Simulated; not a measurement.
## Deformation potentials of SnO2 (Cassiterite) by GW

Wanted: gap changes of SnO2 (Cassiterite) under several strains (per length; ions relaxed at each).

Main program and level: unnamed code; a semilocal functional, HSE06 and G0W0, plane waves, PAW.

Most raw output is cut from this account.

## (1) The starting structure

Symmetry: P4_2/mnm, No. 136, tetragonal system. Conventional cell: a = 4.738 Å, b = 4.738 Å, c = 3.187 Å, α = 90.00°, β = 90.00°, γ = 90.00°. Nearest to Sn lie 6 O at 2.05 to 2.06 Å. Nearest to O lie 3 Sn at 2.05 to 2.06 Å. Farther neighbours and most contacts between anions are not listed.

The start is a cell from the Crystallography Open Database. The default PAW set here is soft_2. Its files were made with PBE.

## (2) Unstrained: relaxing the ions

A relaxation at this level of theory: leftover forces would pass straight into the levels.

This step: DFT, PBE, plane waves, PAW.

The input, input.yaml:

```yaml
crystal:
  lattice:
    - [4.738, 0.0, 0.0]
    - [0.0, 4.738, 0.0]
    - [0.0, 0.0, 3.1865]
  atoms:
    - { symbol: Sn, position: [0.0, 0.0, 0.0] }
    - { symbol: Sn, position: [0.5, 0.5, 0.5] }
    - { symbol: O, position: [0.3071, 0.3071, 0.0] }
    - { symbol: O, position: [0.1929, 0.8071, 0.5] }
    - { symbol: O, position: [0.6929, 0.6929, 0.0] }
    - { symbol: O, position: [0.8071, 0.1929, 0.5] }
kpoints:
  mp_grid: { grid: [4, 4, 6] }
hamiltonian:
  xc: pbe
scf:
  occupations: { method: fermi_dirac, width: 0.02 }
relax:
  f_tol: 0.01
output:
  write_density: true
  write_potential: true
  elf: true
  volumetric_format: npy
```

Launch:

```bash
dft run input.yaml --threads 3 --pin off --max-ram 92160MiB --backend cuda --events-out ev --progress --plain --runs-dir out --devices 1 --max-vram 13GiB  # rebuilt from the run's record
```

Run time: 9.5 s. Hardware: 1 × NVIDIA H100 80GB HBM3 (shared by 6 runs) with 3 threads of AMD EPYC 7R13 (Zen 3), shared host; peak memory 0.97 GiB; 4.2 s of CPU time.

Step by step:

| step | energy less that of the first step (eV) | largest force component (eV/Å) |
| --- | --- | --- |
| 1 | 0.0000 | 0.1943 |
| 2 | -0.0058 | 0.0514 |
| 3 | -0.0062 | 0.0006 |
| 4 | -0.0062 | 0.0006 |

The run keeps the 16 symmetry operations that it works with, so distortions that break them were not tested.

The atoms that moved most (Å):

| atom | dx | dy | dz | length |
| --- | --- | --- | --- | --- |
| O3 | -0.008 | -0.008 | 0.000 | 0.011 |
| O4 | 0.008 | -0.008 | 0.000 | 0.011 |
| O6 | -0.008 | 0.008 | 0.000 | 0.011 |
| O5 | 0.008 | 0.008 | 0.000 | 0.011 |

Final coordinates:

```cif
data_structure
_symmetry_space_group_name_H-M 'P 1'
_symmetry_Int_Tables_number 1
_cell_length_a 4.7380
_cell_length_b 4.7380
_cell_length_c 3.1865
_cell_angle_alpha 90.000
_cell_angle_beta 90.000
_cell_angle_gamma 90.000
_cell_volume 71.53
loop_
_atom_site_label
_atom_site_type_symbol
_atom_site_fract_x
_atom_site_fract_y
_atom_site_fract_z
_atom_site_occupancy
Sn1 Sn 0.00000 0.00000 0.00000 1
Sn2 Sn 0.50000 0.50000 0.50000 1
O3 O 0.30540 0.30540 0.00000 1
O4 O 0.19460 0.80540 0.50000 1
O5 O 0.69460 0.69460 0.00000 1
O6 O 0.80540 0.19460 0.50000 1
```

## (3) Unstrained: PBE

The input, input.yaml:

```yaml
crystal:
  lattice:
    - [4.738, 0.0, 0.0]
    - [0.0, 4.738, 0.0]
    - [0.0, 0.0, 3.1865]
  atoms:
    - { symbol: Sn, position: [0.0, 0.0, 0.0] }
    - { symbol: Sn, position: [0.5, 0.5, 0.5] }
    - { symbol: O, position: [0.305398589, 0.305398589, 0.0] }
    - { symbol: O, position: [0.194601411, 0.805398589, 0.5] }
    - { symbol: O, position: [0.694601411, 0.694601411, 0.0] }
    - { symbol: O, position: [0.805398589, 0.194601411, 0.5] }
kpoints:
  mp_grid: { grid: [6, 6, 8] }
  band_path:
    path:
      - [0.0, 0.0, 0.0]
      - [0.0, 0.5, 0.0]
      - [0.5, 0.5, 0.0]
      - [0.0, 0.0, 0.5]
      - [0.0, 0.5, 0.5]
      - [0.5, 0.5, 0.5]
    npoints: 1
hamiltonian:
  xc: pbe
scf:
  occupations: { method: fermi_dirac, width: 0.02 }
  n_extra_bands: 6
output:
  eigenvalues: true
  forces: true
  stress: true
```

Elapsed: 12 s, on 1 × NVIDIA H100 80GB HBM3 (shared by 6 runs) with 3 threads; peak memory 0.93 GiB.

This step gave:

```
pressure             : 10.70 GPa
gap                  : 1.245 eV
valence top at       : Γ
conduction bottom at : Γ
least direct gap     : 1.245 eV
```

The gap is direct, at Γ. The pressure of 11 GPa says that this functional would expand the cell; it is kept.

## (4) Unstrained: G0W0

G0W0 replaces the xc potential by the self-energy, built once from these orbitals. Only a window of levels is corrected, while the sums run over the empty bands that the input names.

This step: G0W0 on PBE, plane waves, PAW.

input.yaml, the sections that differ from step 3:

```yaml
kpoints:
  mp_grid: { grid: [4, 4, 4] }
scf:
  occupations: { method: fixed }
gw:
  n_empty_bands: 269
  ecut_chi: 140
  qp_bands: [v2, c2]
  qp_kpoints: band_edges
  screening: { model: contour_deformation }
# crystal, hamiltonian: as in step 3
# output: removed
```

It took 20 s on 1 × NVIDIA H100 80GB HBM3 (shared by 6 runs) with 3 threads; peak memory 1.4 GiB.

Numbers from this step:

| Item | Value |
| --- | --- |
| bands summed | 295 |
| RPA ε∞ on this mesh (eigenvalues) | 4.494, 4.494, 4.769 |
| plane waves in the screening matrix | 267 |
| q-points in the mesh | 64 |
| G0W0 gap on the mesh | 2.733 eV |
| k of the valence top | 0, 0, 0 |
| k of the conduction bottom | 0, 0, 0 |
| starting gap on the mesh | 1.243 eV |
| Z at the valence top | 0.7500 |
| Z at the conduction bottom | 0.8215 |
| least direct G0W0 gap on the computed points | 2.733 eV |

The gap on the mesh goes from 1.24 eV to 2.73 eV, a correction of +1.49 eV. Between the two edge states, bare exchange in place of the xc potential would open the gap by 10.18 eV, and correlation takes back 8.69 eV.

## (5) Unstrained: HSE06

The screened hybrid is the usual rung above semilocal functionals: a quarter of exact exchange, cut off beyond a few ångström.

This step: DFT, HSE06, plane waves, PAW.

input.yaml, as its differences from that of step 4:

```diff
@@ -14,11 +14,21 @@
   mp_grid: { grid: [4, 4, 4] }
+  band_path:
+    path:
+      - [0.0, 0.0, 0.0]
+      - [0.0, 0.5, 0.0]
+      - [0.5, 0.5, 0.0]
+      - [0.0, 0.0, 0.5]
+      - [0.0, 0.5, 0.5]
+      - [0.5, 0.5, 0.5]
+    npoints: 1
 hamiltonian:
-  xc: pbe
+  xc: hse06
 scf:
   occupations: { method: fixed }
-gw:
-  n_empty_bands: 269
-  ecut_chi: 140
-  qp_bands: [v2, c2]
-  qp_kpoints: band_edges
-  screening: { model: contour_deformation }
+  n_extra_bands: 6
+output:
+  eigenvalues: true
+  write_density: true
+  write_potential: true
+  elf: true
+  volumetric_format: npy
```

The job ended after 37 s (1 × NVIDIA H100 80GB HBM3 (shared by 6 runs) with 3 threads; peak memory 1.3 GiB; 28 s of CPU time).

This step gave:

- gap: 3.003 eV
- valence top at: Γ
- conduction bottom at: Γ
- least direct gap: 3.003 eV
- exact-exchange fraction: 0.25

The gap stands +1.76 eV against PBE.

## (6) Hydrostatic +1.5 %: relaxing the ions

This step: DFT, PBE, plane waves, PAW.

The cell differs from the one that the last finished run ended in (a 4.738 → 4.809 Å, b 4.738 → 4.809 Å, c 3.187 → 3.234 Å).

The input, input.yaml:

```yaml
crystal:
  lattice:
    - [4.80907, 0.0, 0.0]
    - [0.0, 4.80907, 0.0]
    - [0.0, 0.0, 3.2342975]
  atoms:
    - { symbol: Sn, position: [0.0, 0.0, 0.0] }
    - { symbol: Sn, position: [0.5, 0.5, 0.5] }
    - { symbol: O, position: [0.305398589, 0.305398589, 0.0] }
    - { symbol: O, position: [0.194601411, 0.805398589, 0.5] }
    - { symbol: O, position: [0.694601411, 0.694601411, 0.0] }
    - { symbol: O, position: [0.805398589, 0.194601411, 0.5] }
kpoints:
  mp_grid: { grid: [4, 4, 6] }
hamiltonian:
  xc: pbe
scf:
  occupations: { method: fermi_dirac, width: 0.02 }
relax:
  f_tol: 0.01
output:
  write_density: true
  write_potential: true
  elf: true
  volumetric_format: npy
```

The job ended after 12 s (1 × NVIDIA H100 80GB HBM3 (shared by 6 runs) with 3 threads; peak memory 0.98 GiB; 4.8 s of CPU time).

The steps of the relaxation:

| step | energy less that of the first step (eV) | largest force component (eV/Å) |
| --- | --- | --- |
| 1 | 0.0000 | 0.0993 |
| 2 | -0.0018 | 0.0294 |
| 3 | -0.0019 | 0.0002 |

Forces are held to the 16 operations that the run works with; a distortion that breaks them can't arise in this run.

The relaxed structure:

```xyz
6
Lattice="4.8091 0.0000 0.0000 0.0000 4.8091 0.0000 0.0000 0.0000 3.2343" Properties=species:S:1:pos:R:3 pbc="T T T"
Sn    0.0000    0.0000    0.0000
Sn    2.4045    2.4045    1.6171
O     1.4735    1.4735    0.0000
O     0.9310    3.8781    1.6171
O     3.3355    3.3355    0.0000
O     3.8781    0.9310    1.6171
```

## (7) Hydrostatic +1.5 %: PBE

The input, input.yaml:

```yaml
crystal:
  lattice:
    - [4.80907, 0.0, 0.0]
    - [0.0, 4.80907, 0.0]
    - [0.0, 0.0, 3.2342975]
  atoms:
    - { symbol: Sn, position: [0.0, 0.0, 0.0] }
    - { symbol: Sn, position: [0.5, 0.5, 0.5] }
    - { symbol: O, position: [0.3064058977, 0.3064058977, 0.0] }
    - { symbol: O, position: [0.1935941023, 0.8064058977, 0.5] }
    - { symbol: O, position: [0.6935941023, 0.6935941023, 0.0] }
    - { symbol: O, position: [0.8064058977, 0.1935941023, 0.5] }
kpoints:
  mp_grid: { grid: [6, 6, 8] }
  band_path:
    path:
      - [0.0, 0.0, 0.0]
      - [0.0, 0.5, 0.0]
      - [0.5, 0.5, 0.0]
      - [0.0, 0.0, 0.5]
      - [0.0, 0.5, 0.5]
      - [0.5, 0.5, 0.5]
    npoints: 1
hamiltonian:
  xc: pbe
scf:
  occupations: { method: fermi_dirac, width: 0.02 }
  n_extra_bands: 6
output:
  eigenvalues: true
  forces: true
  stress: true
```

The job ended after 8.9 s (1 × NVIDIA H100 80GB HBM3 (shared by 6 runs) with 3 threads; peak memory 0.93 GiB).

Numbers from this step:

- pressure: 1.504 GPa
- gap: 0.7621 eV
- valence top at: Γ
- conduction bottom at: Γ
- least direct gap: 0.7621 eV

The gap is direct, at Γ.

## (8) Hydrostatic +1.5 %: G0W0

This step: G0W0 on PBE, plane waves, PAW.

input.yaml, the sections that differ from step 7:

```yaml
kpoints:
  mp_grid: { grid: [4, 4, 4] }
scf:
  occupations: { method: fixed }
gw:
  n_empty_bands: 269
  ecut_chi: 140
  qp_bands: [v2, c2]
  qp_kpoints: band_edges
  screening: { model: contour_deformation }
# crystal, hamiltonian: as in step 7
# output: removed
```

It took 20 s on 1 × NVIDIA H100 80GB HBM3 (shared by 6 runs) with 3 threads; peak memory 1.4 GiB.

This step gave:

```yaml
bands_summed: 295
rpa_eps_infinity_on_this_mesh_eigenvalues: 5.155, 5.288, 5.288
plane_waves_in_the_screening_matrix: 275
g0w0_gap_on_the_mesh: 2.054 eV
k_of_the_valence_top: 0, 0, 0
k_of_the_conduction_bottom: 0, 0, 0
starting_gap_on_the_mesh: 0.7604 eV
least_direct_g0w0_gap_on_the_computed_points: 2.054 eV
```

The gap on the mesh goes from 0.76 eV to 2.05 eV, a correction of +1.29 eV. Between the two edge states, bare exchange in place of the xc potential would open the gap by 9.92 eV, and correlation takes back 8.63 eV.

## (9) Hydrostatic +1.5 %: HSE06

This step: DFT, HSE06, plane waves, PAW.

input.yaml, as its differences from that of step 8:

```diff
@@ -14,11 +14,17 @@
   mp_grid: { grid: [4, 4, 4] }
+  band_path:
+    path:
+      - [0.0, 0.0, 0.0]
+      - [0.0, 0.5, 0.0]
+      - [0.5, 0.5, 0.0]
+      - [0.0, 0.0, 0.5]
+      - [0.0, 0.5, 0.5]
+      - [0.5, 0.5, 0.5]
+    npoints: 1
 hamiltonian:
-  xc: pbe
+  xc: hse06
 scf:
   occupations: { method: fixed }
-gw:
-  n_empty_bands: 269
-  ecut_chi: 140
-  qp_bands: [v2, c2]
-  qp_kpoints: band_edges
-  screening: { model: contour_deformation }
+  n_extra_bands: 6
+output:
+  eigenvalues: true
```

Run time: 26 s. Hardware: 1 × NVIDIA H100 80GB HBM3 (shared by 6 runs) with 3 threads; peak memory 1.3 GiB.

This step gave:

* gap: 2.469 eV
* valence top at: Γ
* conduction bottom at: Γ
* least direct gap: 2.469 eV

The gap stands +1.71 eV against PBE.

## (10) Hydrostatic -2.0 %: relaxing the ions

This step: DFT, PBE, plane waves, PAW.

The cell differs from the one that the last finished run ended in (a 4.809 → 4.643 Å, b 4.809 → 4.643 Å, c 3.234 → 3.123 Å).

The input, input.yaml:

```yaml
crystal:
  lattice:
    - [4.64324, 0.0, 0.0]
    - [0.0, 4.64324, 0.0]
    - [0.0, 0.0, 3.12277]
  atoms:
    - { symbol: Sn, position: [0.0, 0.0, 0.0] }
    - { symbol: Sn, position: [0.5, 0.5, 0.5] }
    - { symbol: O, position: [0.305398589, 0.305398589, 0.0] }
    - { symbol: O, position: [0.194601411, 0.805398589, 0.5] }
    - { symbol: O, position: [0.694601411, 0.694601411, 0.0] }
    - { symbol: O, position: [0.805398589, 0.194601411, 0.5] }
kpoints:
  mp_grid: { grid: [4, 4, 6] }
hamiltonian:
  xc: pbe
scf:
  occupations: { method: fermi_dirac, width: 0.02 }
relax:
  f_tol: 0.01
```

It took 9.4 s on 1 × NVIDIA H100 80GB HBM3 (shared by 6 runs) with 3 threads; peak memory 0.96 GiB; 4 s of CPU time.

Relaxation path:

| step | energy less that of the first step (eV) | largest force component (eV/Å) |
| --- | --- | --- |
| 1 | 0.0000 | 0.1541 |
| 2 | -0.0030 | 0.0393 |
| 3 | -0.0032 | 0.0002 |

Forces are held to the 16 operations that the run works with; a distortion that breaks them can't arise in this run.

Final coordinates:

```cif
data_structure
_symmetry_space_group_name_H-M 'P 1'
_symmetry_Int_Tables_number 1
_cell_length_a 4.6432
_cell_length_b 4.6432
_cell_length_c 3.1228
_cell_angle_alpha 90.000
_cell_angle_beta 90.000
_cell_angle_gamma 90.000
_cell_volume 67.33
loop_
_atom_site_label
_atom_site_type_symbol
_atom_site_fract_x
_atom_site_fract_y
_atom_site_fract_z
_atom_site_occupancy
Sn1 Sn 0.00000 0.00000 0.00000 1
Sn2 Sn 0.50000 0.50000 0.50000 1
O3 O 0.30427 0.30427 0.00000 1
O4 O 0.19573 0.80427 0.50000 1
O5 O 0.69573 0.69573 0.00000 1
O6 O 0.80427 0.19573 0.50000 1
```

## (11) Hydrostatic -2.0 %: PBE

The input, input.yaml:

```yaml
crystal:
  lattice:
    - [4.64324, 0.0, 0.0]
    - [0.0, 4.64324, 0.0]
    - [0.0, 0.0, 3.12277]
  atoms:
    - { symbol: Sn, position: [0.0, 0.0, 0.0] }
    - { symbol: Sn, position: [0.5, 0.5, 0.5] }
    - { symbol: O, position: [0.3042738483, 0.3042738483, 0.0] }
    - { symbol: O, position: [0.1957261517, 0.8042738483, 0.5] }
    - { symbol: O, position: [0.6957261517, 0.6957261517, 0.0] }
    - { symbol: O, position: [0.8042738483, 0.1957261517, 0.5] }
kpoints:
  mp_grid: { grid: [6, 6, 8] }
  band_path:
    path:
      - [0.0, 0.0, 0.0]
      - [0.0, 0.5, 0.0]
      - [0.5, 0.5, 0.0]
      - [0.0, 0.0, 0.5]
      - [0.0, 0.5, 0.5]
      - [0.5, 0.5, 0.5]
    npoints: 1
hamiltonian:
  xc: pbe
scf:
  occupations: { method: fermi_dirac, width: 0.02 }
  n_extra_bands: 6
output:
  eigenvalues: true
  forces: true
  stress: true
```

Wall time 13 s (1 × NVIDIA H100 80GB HBM3 (shared by 6 runs) with 3 threads); peak memory 0.92 GiB.

Numbers from this step:

```yaml
pressure: 26.63 GPa
gap: 1.955 eV
valence_top_at: Γ
conduction_bottom_at: Γ
least_direct_gap: 1.955 eV
```

The gap is direct, at Γ. The pressure of 27 GPa says that this functional would expand the cell; it is kept.

## (12) Hydrostatic -2.0 %: G0W0

This step: G0W0 on PBE, plane waves, PAW.

input.yaml, the sections that differ from step 11:

```yaml
kpoints:
  mp_grid: { grid: [4, 4, 4] }
scf:
  occupations: { method: fixed }
gw:
  n_empty_bands: 269
  ecut_chi: 140
  qp_bands: [v2, c2]
  qp_kpoints: band_edges
  screening: { model: contour_deformation }
# crystal, hamiltonian: as in step 11
# output: removed
```

Wall time 25 s (1 × NVIDIA H100 80GB HBM3 (shared by 6 runs) with 3 threads); peak memory 1.3 GiB.

Numbers from this step:

- bands summed: 295
- RPA ε∞ on this mesh (eigenvalues): 4.008, 4.008, 4.398
- plane waves in the screening matrix: 259
- G0W0 gap on the mesh: 3.663 eV
- k of the valence top: 0, 0, 0
- k of the conduction bottom: 0, 0, 0
- starting gap on the mesh: 1.954 eV
- least direct G0W0 gap on the computed points: 3.663 eV

The gap on the mesh goes from 1.95 eV to 3.66 eV, a correction of +1.71 eV. Between the two edge states, bare exchange in place of the xc potential would open the gap by 10.49 eV, and correlation takes back 8.78 eV.

## (13) Hydrostatic -2.0 %: HSE06

This step: DFT, HSE06, plane waves, PAW.

input.yaml, as its differences from that of step 12:

```diff
@@ -14,11 +14,17 @@
   mp_grid: { grid: [4, 4, 4] }
+  band_path:
+    path:
+      - [0.0, 0.0, 0.0]
+      - [0.0, 0.5, 0.0]
+      - [0.5, 0.5, 0.0]
+      - [0.0, 0.0, 0.5]
+      - [0.0, 0.5, 0.5]
+      - [0.5, 0.5, 0.5]
+    npoints: 1
 hamiltonian:
-  xc: pbe
+  xc: hse06
 scf:
   occupations: { method: fixed }
-gw:
-  n_empty_bands: 269
-  ecut_chi: 140
-  qp_bands: [v2, c2]
-  qp_kpoints: band_edges
-  screening: { model: contour_deformation }
+  n_extra_bands: 6
+output:
+  eigenvalues: true
```

Elapsed: 19 s, on 1 × NVIDIA H100 80GB HBM3 (shared by 6 runs) with 3 threads; peak memory 1.3 GiB; 20 s of CPU time.

Numbers from this step:

| Item | Value |
| --- | --- |
| gap | 3.776 eV |
| valence top at | Γ |
| conduction bottom at | Γ |
| least direct gap | 3.776 eV |

The gap stands +1.82 eV against PBE.

## (14) Uniaxial along z -4.0 %: relaxing the ions

This step: DFT, PBE, plane waves, PAW.

The cell differs from the one that the last finished run ended in (a 4.643 → 4.738 Å, b 4.643 → 4.738 Å, c 3.123 → 3.059 Å).

The input, input.yaml:

```yaml
crystal:
  lattice:
    - [4.738, 0.0, 0.0]
    - [0.0, 4.738, 0.0]
    - [0.0, 0.0, 3.05904]
  atoms:
    - { symbol: Sn, position: [0.0, 0.0, 0.0] }
    - { symbol: Sn, position: [0.5, 0.5, 0.5] }
    - { symbol: O, position: [0.305398589, 0.305398589, 0.0] }
    - { symbol: O, position: [0.194601411, 0.805398589, 0.5] }
    - { symbol: O, position: [0.694601411, 0.694601411, 0.0] }
    - { symbol: O, position: [0.805398589, 0.194601411, 0.5] }
kpoints:
  mp_grid: { grid: [4, 4, 6] }
hamiltonian:
  xc: pbe
scf:
  occupations: { method: fermi_dirac, width: 0.02 }
relax:
  f_tol: 0.01
```

Wall time 8.3 s (1 × NVIDIA H100 80GB HBM3 (shared by 6 runs) with 3 threads); peak memory 0.96 GiB.

The steps of the relaxation:

| step | energy less that of the first step (eV) | largest force component (eV/Å) |
| --- | --- | --- |
| 1 | 0.0000 | 0.3055 |
| 2 | -0.0128 | 0.0858 |
| 3 | -0.0139 | 0.0011 |
| 4 | -0.0139 | 0.0011 |

Forces are held to the 16 operations that the run works with; a distortion that breaks them can't arise in this run.

The atoms that moved most (Å):

| atom | dx | dy | dz | length |
| --- | --- | --- | --- | --- |
| O5 | 0.011 | 0.011 | 0.000 | 0.016 |
| O4 | 0.011 | -0.011 | 0.000 | 0.016 |
| O6 | -0.011 | 0.011 | 0.000 | 0.016 |
| O3 | -0.011 | -0.011 | 0.000 | 0.016 |

The relaxed structure:

```xyz
6
Lattice="4.7380 0.0000 0.0000 0.0000 4.7380 0.0000 0.0000 0.0000 3.0590" Properties=species:S:1:pos:R:3 pbc="T T T"
Sn    0.0000    0.0000    0.0000
Sn    2.3690    2.3690    1.5295
O     1.4356    1.4356    0.0000
O     0.9334    3.8046    1.5295
O     3.3024    3.3024    0.0000
O     3.8046    0.9334    1.5295
```

(Continued in part 2 of 2.)

[Paths, hosts, dates, memory and timing lines, banners, echoed tables and standing remarks are left out of the program output.]

[Logs are printed without paths, hosts, clocks, repeated set-up lines and the standing remarks that a program may print on its own settings, such as how far it seeks lower states.]

[Runs of the session that timed out or met a known fault of the program may be left out.]

[Cells called generated may have been cut or substituted from an entry of the Crystallography Open Database or the Materials Project.]

[Hosts, paths, dates, database ids (printed as entryN), source tags and the programs' standing remarks are cut or masked in the printed files.]
